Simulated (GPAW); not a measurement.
# Energy-loss spectra of LiF (Griceite) at finite momentum

Aim: the loss function of LiF (Griceite) against energy and momentum transfer, as electron energy-loss or inelastic X-ray scattering sees it.

Method: DFT, LDA, plane-wave PAW (GPAW data sets), scalar-relativistic, RPA, finite momentum transfer, in GPAW 26.7.0.

**1. The structure**

Symmetry: Fm-3m, No. 225, cubic system. Conventional cell: a = 4.028 Å, b = 4.028 Å, c = 4.028 Å, α = 90.00°, β = 90.00°, γ = 90.00°. F has 6 Li at 2.01 Å nearest. Nearest to Li lie 6 F at 2.01 Å. Farther neighbours and most contacts between anions are not listed.

As a file:

```cif
data_structure
_symmetry_space_group_name_H-M 'Fm-3m'
_symmetry_Int_Tables_number 225
_cell_length_a 4.0280
_cell_length_b 4.0280
_cell_length_c 4.0280
_cell_angle_alpha 90.000
_cell_angle_beta 90.000
_cell_angle_gamma 90.000
_cell_volume 65.35
loop_
_atom_site_label
_atom_site_type_symbol
_atom_site_symmetry_multiplicity
_atom_site_Wyckoff_symbol
_atom_site_fract_x
_atom_site_fract_y
_atom_site_fract_z
_atom_site_occupancy
F1 F 4 b 0.50000 0.00000 0.00000 1
Li1 Li 4 a 0.00000 0.00000 0.00000 1
```

**2. Ground state**

First the ground state: is it a metal or has it a gap?

This step: DFT, LDA, plane-wave PAW (GPAW data sets), scalar-relativistic, ground state (GPAW 26.7.0).

gs.py reads:

```python
from ase import Atoms
from ase.dft.bandgap import bandgap
from gpaw import GPAW, PW, FermiDirac

atoms = Atoms(['F', 'Li'],
              cell=[[0.000000000000, 2.014000000000, 2.014000000000],
                    [2.014000000000, 0.000000000000, 2.014000000000],
                    [2.014000000000, 2.014000000000, 0.000000000000]],
              scaled_positions=[[0.500000000000, 0.500000000000, 0.500000000000],
                                [0.000000000000, 0.000000000000, 0.000000000000]],
              pbc=[True, True, True])
atoms.calc = GPAW(mode=PW(450), xc='LDA', kpts={'size': (10, 10, 10), 'gamma': True},
                  occupations=FermiDirac(0.05), maxiter=150, txt='gs.txt')
print('energy (eV)', atoms.get_potential_energy())
print('Fermi level (eV)', atoms.calc.get_fermi_level())
print('valence electrons', atoms.calc.get_number_of_electrons())
print('gap (eV)', bandgap(atoms.calc, output=None)[0])
print('direct gap (eV)', bandgap(atoms.calc, direct=True, output=None)[0])
atoms.calc.write('gs.gpw')
```

On the command line:

```
> OMP_NUM_THREADS=1 python gs.py
```

Numbers of over 12 decimals in the logs are rounded to 6 here.

The program printed:

```text
__  _  _
 | _ |_)|_||  |
 |__||  | ||/\| - 26.7.0

Versions:
  Python: 3.12.14
  ASE:    3.29.0
  Numpy:  2.5.5
  Scipy:  1.18.1
  Libxc:  7.0.0

Input parameters:
  mode=PW(ecut=450.000000),
  kpts=MonkhorstPack(size=(10, 10, 10), gamma=True),
  maxiter=150,
  occupations=Occupations(name='fermi-dirac', width=0.05, fixmagmom=False),
  xc=XC(name='LDA')

Diagonalizing LCAO Hamiltonian
Converting LCAO to pw mode

[...]
|          6 |        22.550 |     0.000 |
|          7 |        22.550 |     0.000 |

Gap: 8.781 eV
Transition (v -> c):
  (s=0, k=3, n=3, [0.20, 0.10, 0.10]) -> (s=0, k=0, n=4, [0.00, 0.00, 0.00])
Direct/indirect transitions are different
Direct gap: 8.782 eV
Transition at: (s=0, k=0, n=3, [0.00, 0.00, 0.00])

--- standard output ---
energy (eV) -9.969305
Fermi level (eV) 2.710945
valence electrons 8.0
gap (eV) 8.780955
direct gap (eV) 8.781956
[key lines of the parts left out:]
Converged in 8 steps
Free energy:      -9.969305
dipole moment: (-2.320192, -2.320192, -2.320192)  # |e|*Ang
```

Elapsed: 3.9 s, on 1 thread of Arm Neoverse V1, shared host; peak memory 0.12 GiB.

Numbers from this step:

| Quantity | Value |
| --- | --- |
| energy | -9.969 eV |
| Fermi energy | 2.711 eV |
| gap on the k-mesh | 8.781 eV |
| direct gap on the mesh | 8.782 eV |
| electrons | 8 |

There is a gap, 8.78 eV on this mesh (points off the mesh can give less).

**3. Bands for the response**

At the fixed density, many empty bands are solved on the mesh of the response, since the spectrum sums over them.

This step: DFT, LDA, plane-wave PAW (GPAW data sets), scalar-relativistic, bands at fixed density (GPAW 26.7.0).

nscf.py reads:

```python
from ase.dft.bandgap import bandgap
from gpaw import GPAW, FermiDirac

calc = GPAW('gs.gpw').fixed_density(kpts={'size': (16, 16, 16), 'gamma': True}, nbands=22, convergence={'bands': 16},
                                    occupations=FermiDirac(0.001), txt='nscf.txt')
print('gap (eV)', bandgap(calc, output=None)[0])
print('direct gap (eV)', bandgap(calc, direct=True, output=None)[0])
print('top band over the Fermi level (eV)', min(calc.get_eigenvalues(kpt=k)[15] for k in range(len(calc.get_ibz_k_points()))) - calc.get_fermi_level())
calc.write('full.gpw', mode='all')
```

On the command line:

```
> OMP_NUM_THREADS=1 python nscf.py
```

The program printed:

```text
Diagonalizing LCAO Hamiltonian
Converting LCAO to pw mode
convergence criteria:
- Maximum integral of absolute [eigenst]ate change: 4e-08 eV^2 / valence electron
maximum number of iterations: 150

SCF iterations
|iter     |      energy | eigst |  dens |
|iter:   1||             | +3.01 |       |
|iter:   2||             | +1.10 |       |
|iter:   3||             | -1.40 |       |
|iter:   4||             | -3.22 |       |
|iter:   5||             | -5.21 |       |
|iter:   6||             | -6.84 |       |
|iter:   7||             | -7.93c|       |
SCF steps: 7
  __  _  _
 | _ |_)|_||  |
 |__||  | ||/\| - 26.7.0

Versions:
  Python: 3.12.14
  ASE:    3.29.0
  Numpy:  2.5.5
  Scipy:  1.18.1
  Libxc:  7.0.0

Input parameters:
  mode=PW(ecut=450.000000),
  convergence={'bands': 16},
  gpts=array([14, 14, 14]),
  kpts=MonkhorstPack(size=(16, 16, 16), gamma=True),
  maxiter=150,
  nbands=22,
  occupations=Occupations(name='fermi-dirac', width=0.001, fixmagmom=False),
  parallel={},
  xc=XC(name='LDA')

--- standard output ---
gap (eV) 8.775926
direct gap (eV) 8.781956
top band over the Fermi level (eV) 38.226450
```

Elapsed: 16 s, on 1 thread; peak memory 0.15 GiB.

Read-outs, printed or worked out from the files:

```
gap on the k-mesh : 8.776 eV
```

**4. Loss at finite momentum**

At finite momentum transfer the loss function −Im 1/ε shows plasmons and single-particle transitions.

This step: DFT, LDA, plane-wave PAW (GPAW data sets), scalar-relativistic, RPA, finite momentum transfer (GPAW 26.7.0).

eels.py reads:

```python
import numpy as np
from gpaw.response.df import DielectricFunction

df = DielectricFunction('full.gpw', frequencies={'type': 'nonlinear', 'domega0': 0.03, 'omega2': 8},
                        ecut=80,
                        eta=0.1,
                        nbands=16,
                        txt='df.txt')
for i, q_c in enumerate([[0.0000000000, 0.0000000000, 0.0625000000], [0.0000000000, 0.0000000000, 0.1875000000], [0.0000000000, 0.0000000000, 0.3125000000], [0.0000000000, 0.0000000000, 0.5000000000], [0.0000000000, 0.0000000000, 0.7500000000], [0.0000000000, 0.0000000000, 1.0000000000]]):
    df.get_eels_spectrum(xc='RPA', q_c=np.array(q_c), filename=f'eels_{i}.csv')
```

On the command line:

```
> OMP_NUM_THREADS=1 python eels.py
```

The program printed:

```text
Using integrator: PointIntegrator
NonLinearFrequencyDescriptor(from 0.000 to 69.634 eV, 505 points)
Nonperiodic BCs:  [False False False]
Using integrator: PointIntegrator
NonLinearFrequencyDescriptor(from 0.000 to 69.634 eV, 505 points)
Nonperiodic BCs:  [False False False]

Calculating chi0 body with:
    Ground state adapter containing:
    Number of spins: 1
    Number of kpoints: 4096
    Number of irreducible kpoints: 145
    Number of completely occupied states: 4
    Number of partially occupied states: 4

    Linear response parametrization:
    q_c: [0.0, 0.0, 0.0625]
    Number of frequency points: 505
    Planewave cutoff: 80.0
    Number of bands: 16
    Number of planewaves: 27
    Broadening (eta): 0.1

Integrating chi0 body.

Symmetries of q_c:
    Direct symmetries (Uq -> q): 6
    Indirect symmetries (TUq -> q): 0
In total 6 allowed symmetries.

816 groups of equivalent kpoints. 80.078125% reduction.

Integral kind: spectral function
```

It took 23 s on 1 thread; peak memory 0.19 GiB.

Numbers from this step:

| Quantity | Value |
| --- | --- |
| centre of weight of the strongest loss peak in the window | 23.33 eV |

The loss function −Im 1/ε(q,E) has structure finer than the step of the table below, so its rows give means over 2 eV, whole bins alone (the curve runs from 0 to 29.9 eV). Peaks (eV: height): q = 0.17 Å⁻¹ 13.8: 0.502, 23.2: 2.98; q = 0.51 Å⁻¹ 23.2: 3.05; q = 0.84 Å⁻¹ 23.2: 2.61; q = 1.35 Å⁻¹ 23.2: 1.79; q = 2.03 Å⁻¹ 23.6: 0.791.

The momentum lies along (0.58, 0.58, -0.58). Loss function −Im 1/ε(q,E) against energy loss; means over each step:

```tsv
energy loss (eV)	q = 0.17 Å⁻¹	q = 0.51 Å⁻¹	q = 0.84 Å⁻¹	q = 1.35 Å⁻¹	q = 2.03 Å⁻¹
2	5.0e-4	4.5e-4	3.7e-4	2.5e-4	1.3e-4
4	0.00112	1.0e-3	8.0e-4	5.4e-4	2.8e-4
6	0.00215	0.00187	0.00145	9.3e-4	4.8e-4
8	0.00751	0.00437	0.00283	0.00161	8.3e-4
10	0.0924	0.0660	0.0300	0.00454	0.00514
12	0.341	0.292	0.180	0.0724	0.0261
14	0.396	0.369	0.332	0.202	0.0611
16	0.194	0.232	0.260	0.234	0.0940
18	0.295	0.270	0.247	0.229	0.161
20	0.354	0.331	0.314	0.260	0.149
22	0.683	0.687	0.637	0.485	0.270
24	1.88	1.73	1.44	0.990	0.526
26	0.797	0.648	0.483	0.299	0.158
28	0.564	0.503	0.411	0.259	0.126
```

**5. Summary of results**

| Property | Result |
| --- | --- |
| centre of weight of the strongest loss peak in the window (loss at finite momentum, q = 0.17 per Å) | 23.3 eV |

At q = 0.17 Å⁻¹ the loss function has distinct maxima near 13.8 eV, 23.1 eV, 23.6 eV and 26.8 eV. Loss at finite momentum: the centre of weight of the main loss peak, taken over the points above half height, moves from 23.3 eV at q = 0.17 Å⁻¹ to 23.4 eV at 2.03 Å⁻¹. Heights and fine structure depend on the k-mesh and the broadening typed. The window ends at 30 eV, and stronger loss can lie above it. Excitons are missing, and the LDA gap sets the onset of loss too low as a rule.

[Machine, clock and banner lines and Python warnings are left out of the logs.]

[Logs are printed without paths, hosts, clocks, repeated set-up lines and the standing remarks that a program may print on its own settings, such as how far it seeks lower states.]

[Hosts, paths, dates, database ids (printed as entryN), source tags and the programs' standing remarks are cut or masked in the printed files.]
